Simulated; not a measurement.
# SiC (F-43m): Ge_Si, q = +1, part 2 of 2

Wanted: the geometry of Ge_Si at charge +1 in SiC (F-43m), and the states that it brings. We take a cell of 54 host atoms with 1 Si taken out and 1 Ge put in.

Plane-wave PAW DFT, r2SCAN; relaxation and single points of a defect supercell at fixed charge in a uniform background.

So far: Set-up; Relaxation, r2SCAN.

## 3. Single point on the relaxed structure

Level of this step: plane-wave PAW DFT, r2SCAN; single point of a charged defect supercell on the structure relaxed with r2SCAN; PAW set soft_1.

This run also reports how far each state near the gap is spread, and the spin density at the nuclei.

Input file qp1_M1.point/input.yaml:

```yaml
crystal:
  checkpoint: "../qp1_M1.relax.run"
  host: checkpoint
total_charge: 1
basis:
  ecutwfc: 500
  xc_grid: 2
hamiltonian:
  xc: r2scan
  pseudopotentials: { kind: paw, paw: { folder: soft_1 } }
kpoints:
  mp_grid: { grid: [2, 2, 2], shift: [0.5, 0.5, 0.5] }
magnetization:
  spin_polarized: true
  initial_magnetization: 1
  spin_locking: { lock_magnetization: hard }
scf:
  occupations: { method: fixed }
  max_iter: 80
output:
  forces: true
  eigenvalues: true
  charged_corrections:
    epsilon: 7.06
    static_epsilon: 10.43
    defect_position: [0.333333, 0.666667, 0.666667]
  eigenstates: { localisation: true }
  populations: true
  efg: {}
checkpoint:
  read: "../qp1_M1.relax.run"
  write: "../qp1_M1.point.run"
  compress: false
  write_wavefunctions: false
  write_every: 100000
```

The run is started by

```
dft run input.yaml --threads 4 --pin off --max-ram 7536MiB --backend cpu --events-out ev --progress --plain --runs-dir out
```

Numbers of over 12 decimals in the logs are rounded to 6 here.

The log of the run:

```text
[...]
crystal.checkpoint: the structure is that of <dir>, a `relax` run, at its step 5: its result, under r2scan at a charge of 1 e; 54 atoms read, 0 with a starting moment; crystal.structure_sha256 for this input is
[...]
Crystal: 54 atoms, lattice volume = 558.142 Å³
Basis set: ecut = 500 eV, 14163 PW (Γ), exchange–correlation on 144×144×144 points (8 copies of the dense FFT grid, shifted against one another)
Bands: 167, of which v1, the nominal top of the filled ones, is band 113 counted from 1 (112 counted from 0)
Symmetry: 1 space group operations
[...]
k-points: 4 of 8 (time reversal used)
[...]
Stability of the state it starts from, as read at its close in the collinear treatment: not read, because the mixer in use, unlike msr1, does not test its closes by its own steps (another_mixer); its run was given moments
Starting moments: Σ|m| = 1 μB on 54 of 54 sites; this step starts from the density that it was given
[...]
SCF iter   1: F=—  HF=-27737.695647 eV  |F-HF|=—  |Δ(HF+E_count)|=         —  Δρ=4.19e-7 (↑4.19e-7 ↓3.94e-7)  dr2=1.84e-9  dr2_τ=1.06e-11  dr2_m=9.96e-12  M=1.000 μB ∫|m|=1.160 μB  β_m=1.20  ethr=2.61e-12  ⟨swp⟩=3.5  Hψ=3154  notcnv=0
[...]
SCF iter   2: F=-27737.695647 eV  HF=-27737.695647 eV  |F-HF|=7.06e-10  |Δ(HF+E_count)|=  6.48e-10  Δρ=2.99e-7 (↑2.99e-7 ↓2.87e-7)  dr2=1.00e-9  dr2_τ=5.32e-12  dr2_m=8.60e-13  M=1.000 μB ∫|m|=1.160 μB  ethr=1.00e-12  ⟨swp⟩=2.0  Hψ=1376  notcnv=0
SCF 1 converged in 2 iterations: F = -27737.695647 eV  dr2 = 1.00e-9
[...]
this state was not tested for a lower state beside it, because the mixer in use, unlike msr1, does not test its closes by its own steps (another_mixer; see scf.mixing.algorithm and scf.lower_state_search)
SCF converged after 2 iterations
Magnetization: 1.0000 μB (113.0000 up, 112.0000 down)
Absolute magnetization: 1.1632 μB (∫|ρ↑−ρ↓|, with the PAW one-centre terms)
[...]
Per-site moments (μB) at R_I (Å): [(0.000998941, 0.776274), (0.023470, 0.776274), (0.000969092, 0.776278), [... 51 left out ...]
Free energy (F): -27737.695647 eV
[...]
Internal energy: -27737.695647 eV  (E = F + TS)
E sigma→0 (E₀):  -27737.695647 eV
Fermi energy:    9.443971 (↑ 9.373282, ↓ 9.443971) eV
[...]
--- Forces (eV/Å), atoms counted from 1 ---
  atom   1  Si     0.00224385     0.00500019    -0.00613106
  atom   2  C     -0.00158039     0.00343288     0.00265915
  [... 10 atoms left out ...]
  atom  13  Si    -0.00311933     0.00604794     0.00877115
  [... 3 atoms left out ...]
  atom  17  Si    -0.01056099     0.00391975     0.01182308
  atom  18  C     -0.00050102    -0.00020540     0.00486448
  [... 6 atoms left out ...]
  atom  25  Si     0.00643949    -0.00042933     0.00419108
  [... 3 atoms left out ...]
  atom  29  Si     0.00354926    -0.01105829     0.01155251
  atom  30  C     -0.00706647     0.00195103    -0.00325463
  atom  31  Si     0.00421837     0.00248744    -0.01466076
  [... 2 atoms left out ...]
  atom  34  C     -0.00048826    -0.00098918     0.00717678
  atom  35  Ge    -0.00055781    -0.00578563    -0.00611169
  atom  36  C     -0.00396015    -0.00366273     0.00022510
  [... 18 atoms left out ...]
  max |Σ_I F_I| component: 5.82e-3 eV/Å
--- PAW observables at the nuclei: V_zz in 10²¹ V/m², potentials from the cell's mean, atoms counted from 1 ---
  [... 24 lines on atoms farther from the defect left out ...]
  atom  13  Si V_zz =    -0.276476   η = 0.4347   by run symmetry: allowed
            electrostatic potential = -1361.668018 V   contact ρ = 12850.748655 e/Å³   contact ρ_s (e/Å³): all electrons -0.084181, valence -0.080297
  [... 6 lines on atoms farther from the defect left out ...]
  atom  17  Si V_zz =    +0.373620   η = 0.7603   by run symmetry: allowed
[...]
atom  18  C  V_zz =    +0.949546   η = 0.3520   by run symmetry: allowed
[...]
atom  25  Si V_zz =    -0.278432   η = 0.3209   by run symmetry: allowed
[...]
atom  29  Si V_zz =    +0.385627   η = 0.6759   by run symmetry: allowed
[...]
atom  30  C  V_zz =    +0.913367   η = 0.3976   by run symmetry: allowed
[...]
atom  31  Si V_zz =    -0.341127   η = 0.5683   by run symmetry: allowed
[...]
atom  34  C  V_zz =    +1.091418   η = 0.1771   by run symmetry: allowed
[...]
atom  35  Ge V_zz =    -1.015952   η = 0.7212   by run symmetry: allowed
[...]
atom  36  C  V_zz =    +0.647137   η = 0.2931   by run symmetry: allowed
[...]
--- Charged-cell corrections in eV (Makov–Payne, q = +1.000 e, ε = 7.060 of the electrons, 10.430 with the ions) ---
[...]
E_corr1          = +0.357746  (monopole, q²α_M/2εL)
  F Makov-Payne    = n/a  (the rows are of the electrons' constant alone; dft place-levels tells what screens the charge)
[...]
--- Band table (eV; the first three rows and the last of 8) ---
[...]
[... further k-points left out ...]
--- Löwdin populations: 54 sites ---
  site symbol       q [e]    m [muB]
     0     Si      2.9360    -0.0042
     1      C      4.9491     0.0374
  [... 10 atoms left out ...]
    12     Si      2.9319    -0.0049
  [... 3 atoms left out ...]
    16     Si      2.9316    -0.0051
    17      C      4.9045     0.0503
  [... 6 atoms left out ...]
    24     Si      2.9320    -0.0049
  [... 3 atoms left out ...]
    28     Si      2.9317    -0.0051
    29      C      4.9046     0.0498
    30     Si      2.9313    -0.0046
  [... 2 atoms left out ...]
    33      C      4.9038     0.0527
    34     Ge     13.1430    -0.0011
    35      C      4.9061     0.0444
  [... 18 atoms left out ...]
  spilling = 0.009371 (of n_electrons = 225.000000)
```

The job ended after 54 s (4 threads of Arm Neoverse V1, shared host; peak memory 2.8 GiB).

From eigenstates.tsv, first k-point; energies on the run's zero. The participation number counts the atoms that a state is spread over, of 54; bands count from 0.

```
spin  band  energy (eV)  occupation  participation  largest share on  share
down   106        8.697        1.00           36.4               C16   0.05
down   107        8.709        1.00           36.7               C12   0.06
down   108        8.739        1.00           41.7               C36   0.04
down   109        8.902        1.00           40.8               C30   0.04
down   110        8.930        1.00           40.8               C34   0.05
down   111        9.444        1.00           40.1               C30   0.04
down   112        9.474        0.00           39.9               C34   0.04
down   113       12.379        0.00           50.1               Si9   0.03
down   114       12.398        0.00           50.1              Si15   0.03
down   115       12.399        0.00           50.1              Si11   0.03
down   116       13.120        0.00           51.8              Ge35   0.03
  up   107        8.626        1.00           36.9               C38   0.05
  up   108        8.716        1.00           41.8               C36   0.04
  up   109        8.833        1.00           41.0               C34   0.05
  up   110        8.837        1.00           41.1               C30   0.04
  up   111        9.369        1.00           40.2               C34   0.04
  up   112        9.373        1.00           40.2               C30   0.04
  up   113       12.372        0.00           50.1               Si9   0.03
  up   114       12.391        0.00           50.1              Si11   0.03
  up   115       12.393        0.00           50.1              Si15   0.03
  up   116       13.112        0.00           51.8              Ge35   0.03
  up   117       13.156        0.00           51.6              Si31   0.03
```

Löwdin populations of the atoms near the centre, and their excess over far atoms of the same element, which can also hold differences between inequivalent host sites (the log counts sites from 0):

```
atom  distance from the centre (Å)  electrons  excess
Ge35                          0.01     13.143       -
 C30                          1.95      4.905  -0.046
 C36                          1.95      4.906  -0.045
 C18                          1.95      4.905  -0.046
 C34                          1.96      4.904  -0.047
Si25                          3.09      2.932  -0.003
Si13                          3.09      2.932  -0.003
Si29                          3.09      2.932  -0.003
```

The atoms' spheres hold 0.72 of the 1 μB, none over 0.04 μB.

Isotropic hyperfine couplings from the contact spin densities (Fermi contact term with core polarisation, no dipolar part), the largest:

```
atom  isotope  distance from the centre (Å)  contact spin density (e/Å³)  A (MHz)
Si51     29Si                          3.10                      -0.0854     11.2
Si21     29Si                          3.10                      -0.0851     11.2
Si13     29Si                          3.09                      -0.0842     11.1
Si25     29Si                          3.09                      -0.0834     11.0
Si33     29Si                          3.09                      -0.0830     10.9
Si37     29Si                          5.33                      -0.0823     10.8
Si17     29Si                          3.09                      -0.0814     10.7
 Si5     29Si                          3.09                      -0.0814     10.7
Si49     29Si                          5.33                      -0.0813     10.7
Si19     29Si                          5.33                      -0.0812     10.7
```

From the caveats of place-levels on the r2SCAN run of this state at a 2×2×2 shifted mesh, each cut to its opening words:

- charge +1 (1 μB): it parts from the run at its places by a charge that spreads by about 3.1 Å along one vector (1.3 Å or more is wide), by its potential at epsilon 7.06, taken [...]
- charge +1 (1 μB): a band-filling correction moves a carrier to the host's band edge, which changes its energy by -0.257 eV
- charge +1 (1 μB): its alignment with the host at atomic sites is doubtful: the mean over the far sites moves by +0.0570 eV from their farther parts to their nearer, more than [...]
- charge +1 (1 μB): filled levels lie above empty ones at the fixed electron count
- charge +1 (1 μB): flagged: stability check not made

## 4. Results

| Quantity | Value |
| --- | --- |
| charge | +1 |
| total moment | 1.00 μB, locked in the input |
| energy gained in the first finished relaxation of this state as set up | 1.96 eV, from the randomly displaced start |
| largest displacement from the ideal sites | 0.07 Å |
| neighbours of Ge35 | C 1.94, C 1.95, C 1.95, C 1.96, Si 3.09, Si 3.09, Si 3.09, Si 3.09, Si 3.09, Si 3.09, Si 3.09, Si 3.09, Si 3.09, Si 3.09 Å |
| move of Ge35 off its site | 0.00 Å |
| states at the filling edge | highest filled above lowest empty |

In words: At charge +1 the cell relaxes by 1.96 eV from its start (a figure that depends in part on that start) in its first finished relaxation; after the last one (r2SCAN) atoms stand up to 0.07 Å from the ideal sites. place-levels (r2SCAN) holds charge +1 at 1 μB, and puts (+1/0) at -0.02 eV (with band filling) above the valence top, with a gap of 1.71 eV. The energy fell by 1.957 eV from the randomly displaced start; against the sites as typed, C34 ends farthest off, by 0.07 Å, once the mean shift is taken out. Against a neutral run at the same places, place-levels reads the difference in charge as wide (3.15 Å where it is widest against the cell, wide from 1.31 Å); the carrier so read can be that of either run. Under r2SCAN at a 2×2×2 shifted mesh, the highest filled level lies above the lowest empty one, over k-points or spin channels, which fixed occupations don't describe. Under r2SCAN at a 2×2×2 shifted mesh, the place-levels run that reads this state adds a band-filling term of -0.26 eV, which it does where it finds carriers beyond a band edge of the host. Under r2SCAN the spin or a carrier reads as spread out; as far as it is, those hyperfine couplings shrink as the cell grows and aren't those of a centre alone. What this leaves open: r2SCAN makes the gap too small and tends to spread out bound carriers.

[Logs are printed without paths, hosts, clocks, repeated set-up lines and the standing remarks that a program may print on its own settings, such as how far it seeks lower states.]

[Hosts, paths, dates, database ids (printed as entryN), source tags and the programs' standing remarks are cut or masked in the printed files.]

[A defect's name tells the site on which it was built; relaxed atoms can leave that site.]

[For some hosts the program warned that the k-mesh of the response run may be too coarse for force constants and the static dielectric constant; such warnings are not shown here.]
